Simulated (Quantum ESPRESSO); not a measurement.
## HfPbO3 (Pm-3m): what goes wrong in a phonon run

What do faulty inputs do to a phonon run on HfPbO3 (Pm-3m)?

Main program and level: Quantum ESPRESSO 7.5; DFT LDA, scalar-relativistic, plane waves, JTH PAW pseudopotentials.

This is a report of a sequence of runs, with most program output left out.

## (1) The structure

Symmetry: Pm-3m, No. 221, cubic system. The conventional cell has a = 4.071 Å, b = 4.071 Å, c = 4.071 Å, α = 90.00°, β = 90.00°, γ = 90.00°. Hf has 6 O at 2.04 Å nearest. Nearest to Pb lie 12 O at 2.88 Å. O has 2 Hf at 2.04 Å nearest. Farther neighbours and most contacts between anions are not listed.

## (2) Ground state

Perturbation theory inherits every error of the wavefunctions, so the threshold is set near the limit of the arithmetic. With a gap, occupations are fixed, which also allows the response to an electric field.

scf.in

```
&control
   calculation = 'scf'
   prefix = 'x'
   outdir = './tmp'
   pseudo_dir = './pseudo'
   tprnfor = .true.
   tstress = .true.
/
&system
   ibrav = 0
   nat = 5
   ntyp = 3
   ecutwfc = 50.0
   ecutrho = 250.0
   occupations = 'fixed'
   nbnd = 24
/
&electrons
   conv_thr = 1.0d-12
   mixing_beta = 0.7
   electron_maxstep = 100
/
ATOMIC_SPECIES
 Hf    178.4900  Hf.upf
 Pb    207.2000  Pb.upf
 O      15.9990  O.upf
CELL_PARAMETERS angstrom
     4.071438623    0.000000000    0.000000000
     0.000000000    4.071438623    0.000000000
     0.000000000    0.000000000    4.071438623
ATOMIC_POSITIONS crystal
 Hf     0.500000000   0.500000000   0.500000000
 Pb     0.000000000   0.000000000   0.000000000
 O      0.000000000   0.500000000   0.500000000
 O      0.500000000   0.000000000   0.500000000
 O      0.500000000   0.500000000   0.000000000
K_POINTS automatic
 6 6 6 0 0 0
```

The run is started by

```sh
$ OMP_NUM_THREADS=1 mpirun -n 4 pw.x -nk 4 -in scf.in > scf.out
```

Wall time 15 s (4 MPI ranks of Arm Neoverse V1, shared host); 59 s of CPU time.

This step gave:

* volume per atom: 13.50 Å³
* pressure: -0.1100 GPa
* gap on the k-mesh: 2.394 eV

The cell stands at -0.11 GPa, close enough for phonons.

## (3) Linear response at Γ

At q = 0 one unit cell holds all displacements; symmetry groups them into irreducible representations that are solved one by one. The response to a field gives ε∞ and the Born charges, which polar modes need.

ph.in

```
phonons
&inputph
   prefix = 'x'
   outdir = './tmp'
   fildyn = 'g.dyn'
   tr2_ph = 1.0d-18
   epsil = .true.
/
0.000000000000 0.000000000000 0.000000000000
```

The run is started by

```sh
$ OMP_NUM_THREADS=1 mpirun -n 4 ph.x -nk 4 -in ph.in > ph.out
```

Run time: 11 min. Hardware: 4 MPI ranks; 43 min of CPU time.

Numbers from this step:

- miss of the charge sum rule: 0.05351 e
- largest acoustic frequency at the zone centre before the sum rule: 0.68 cm⁻¹
- highest optical zone-centre mode (no LO-TO term): 609.8 cm⁻¹
- lowest optical zone-centre mode: -121.6 cm⁻¹
- mean high-frequency dielectric constant: 6.759
- largest Born charge in size (third of the trace): 5.665 e

Born charge (rows field, columns displacement), before the sum rule (e), principal values of the symmetric part by kind of site:

| atom | atoms with these values | low | middle | high | mean |
| --- | --- | --- | --- | --- | --- |
| Hf1 | 1 | 5.67 | 5.67 | 5.67 | 5.67 |
| Pb2 | 1 | 3.90 | 3.90 | 3.90 | 3.90 |
| O3 | 3 | -4.58 | -2.52 | -2.52 | -3.21 |

In full for Pb2:

```
3.90 0.00 0.00
0.00 3.90 0.00
0.00 0.00 3.90
```

High-frequency dielectric tensor:

```
6.76 0.00 0.00
0.00 6.76 0.00
0.00 0.00 6.76
```

The acoustic modes at Γ come out as far as 0.7 cm⁻¹ from zero, where they should vanish, a small numerical error; the Born charges miss their sum rule by 0.054 e, too much: mesh or cutoff is short for the field response. The lowest optical mode is imaginary, 122i cm⁻¹, an instability at this level and on this k mesh.

## (4) Self-consistent run for the response: Gamma-only wave functions

A fault is put into the input on purpose.

Changes to scf.in since step 2:

```diff
@@ -18,5 +18,5 @@
 &electrons
-   conv_thr = 1.0d-12
+   conv_thr = 1.0d-10
    mixing_beta = 0.7
-   electron_maxstep = 100
+   electron_maxstep = 60
 /
@@ -36,3 +36,2 @@
  O      0.500000000   0.500000000   0.000000000
-K_POINTS automatic
- 6 6 6 0 0 0
+K_POINTS gamma
```

The run is started by

```sh
$ OMP_NUM_THREADS=1 mpirun -n 4 pw.x -nk 1 -in scf.in > scf.out
```

It took 3.8 s on 4 MPI ranks.

The program raised no error, yet the settings are not those of a careful run.

The fault: Gamma-only wave functions; the pressure is 20.52 GPa against -0.1100 GPa in the sound run.

ph.x needs complex wavefunctions on a k mesh.

## (5) Response at one wavevector: Gamma-only wave functions

The response is run on the faulty ground state of the step before.

ph.in

```
phonons
&inputph
   prefix = 'x'
   outdir = './tmp'
   fildyn = 'b.dyn'
   tr2_ph = 1.0d-18
   niter_ph = 50
/
0.500000000000 0.000000000000 0.000000000000
```

The run is started by

```sh
$ OMP_NUM_THREADS=1 mpirun -n 4 ph.x -nk 1 -in ph.in > ph.out
```

Elapsed: 1.1 s, on 4 MPI ranks.

The program refused the input: “Error in routine phq_readin (1): cannot start from pw.x data file using Gamma-point tricks”.

The fault: Gamma-only wave functions.

ph.x needs complex wavefunctions on a k mesh.

## (6) Response at one wavevector: a field response off the zone centre

It starts from a fresh copy of the ground state of step 2.

ph.in

```
phonons
&inputph
   prefix = 'x'
   outdir = './tmp'
   fildyn = 'b.dyn'
   tr2_ph = 1.0d-18
   epsil = .true.
/
0.300000000000 0.000000000000 0.000000000000
```

The run is started by

```sh
$ OMP_NUM_THREADS=1 mpirun -n 4 ph.x -nk 4 -in ph.in > ph.out
```

Elapsed: 0.48 s, on 4 MPI ranks.

The program refused the input: “Error in routine phq_readin (1): gamma is needed for elec.field”.

The fault: a field response off the zone centre.

A homogeneous field has q = 0; epsil belongs to the run at Γ.

## (7) What came out

| Property | Result |
| --- | --- |
| Gamma-only wave functions (pw.x) | ran to the end; the pressure is 20.52 GPa against -0.1100 GPa in the sound run |
| Gamma-only wave functions (ph.x) | refused: Error in routine phq_readin (1): cannot start from pw.x data file using Gamma-point tricks |
| A field response off the zone centre (ph.x) | refused: Error in routine phq_readin (1): gamma is needed for elec.field |

An error message ends the chain for Gamma-only wave functions and a field response off the zone centre.

[Host names and launcher messages were left out of these logs when they were recorded.]

[Logs are printed without paths, hosts, clocks, repeated set-up lines and the standing remarks that a program may print on its own settings, such as how far it seeks lower states.]

[Hosts, paths, dates, database ids (printed as entryN), source tags and the programs' standing remarks are cut or masked in the printed files.]
